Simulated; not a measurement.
In doubt: masses and optical values from hybrid runs of this build are listed as unsure (in some of the runs), which bears on the screening that GW takes from such a start.

The crystal is CaTiO3 (Perovskite).

```yaml
crystal:
  lattice:
    - [5.44000, 0.00000, 0.00000]
    - [0.00000, 7.63900, 0.00000]
    - [0.00000, 0.00000, 5.38000]
  atoms:
    - { symbol: Ca, position: [0.03560, 0.25000, 0.00648] }
    - { symbol: Ca, position: [0.96440, 0.75000, 0.99352] }
    - { symbol: Ca, position: [0.46440, 0.75000, 0.50648] }
    - { symbol: Ca, position: [0.53560, 0.25000, 0.49352] }
    - { symbol: Ti, position: [0.50000, 0.00000, 0.00000] }
    - { symbol: Ti, position: [0.50000, 0.50000, 0.00000] }
    - { symbol: Ti, position: [0.00000, 0.00000, 0.50000] }
    - { symbol: Ti, position: [0.00000, 0.50000, 0.50000] }
    - { symbol: O, position: [0.98390, 0.25000, 0.57110] }
    - { symbol: O, position: [0.01610, 0.75000, 0.42890] }
    - { symbol: O, position: [0.51610, 0.75000, 0.07110] }
    - { symbol: O, position: [0.48390, 0.25000, 0.92890] }
    - { symbol: O, position: [0.28880, 0.03730, 0.28970] }
    - { symbol: O, position: [0.71120, 0.53730, 0.71030] }
    - { symbol: O, position: [0.21120, 0.96270, 0.78970] }
    - { symbol: O, position: [0.78880, 0.46270, 0.21030] }
    - { symbol: O, position: [0.71120, 0.96270, 0.71030] }
    - { symbol: O, position: [0.28880, 0.46270, 0.28970] }
    - { symbol: O, position: [0.78880, 0.03730, 0.21030] }
    - { symbol: O, position: [0.21120, 0.53730, 0.78970] }
```

The cell and positions come from the Crystallography Open Database and are kept as given unless a step says otherwise. PAW set soft_2, made with PBE.

Gaps computed with an electronic-structure code without a self-energy: HSE06 3.91 eV and PBE0 4.65 eV.

Question: Estimate the G0W0@HSE06 gap with 4×2×4 mesh, 433 empty bands, screening to 90 eV, default PAW files.

About 4.37 eV: on its mesh the run moves the gap from 3.91 eV by +0.45 eV. Among the scalar-relativistic levels given, PBE0 is nearest (+0.28 eV). Bands and cutoff are finite, so the gap is not at the basis limit. The miss can reach some tenths of an eV and take either sign; the mesh is an error of its own. The 4×2×4 mesh is coarse for this cell (its supercell is 15 Å along the shortest edge). The RPA ε∞ on it, from the HSE06 start, is 4.40, 4.43 and 4.51; such meshes misread the long-range screening, most where the gap is narrow.

Wall times of the underlying runs (CaTiO3, 20 atoms, k-mesh 4×2×4, cutoff 420 eV), all on 1 × NVIDIA GB200 (shared by up to 2 runs) with 24 threads of Arm Neoverse V2, shared host:

| run | level | empty bands | screening cutoff | frequencies | wall time |
| --- | --- | --- | --- | --- | --- |
| SCF and bands | HSE06 | – | – | – | 15 s |
| G0W0 | HSE06 | 433 | 90 eV | contour deformation | 65 s |
| SCF and bands | PBE0 | – | – | – | 16 s |

[Paths, hosts, dates, memory and timing lines, banners, echoed tables and standing remarks are left out of the program output.]

[Logs are printed without paths, hosts, clocks, repeated set-up lines and the standing remarks that a program may print on its own settings, such as how far it seeks lower states.]

[Runs of the session that timed out or met a known fault of the program may be left out.]

[Cells called generated may have been cut or substituted from an entry of the Crystallography Open Database or the Materials Project.]

[Hosts, paths, dates, database ids (printed as entryN), source tags and the programs' standing remarks are cut or masked in the printed files.]
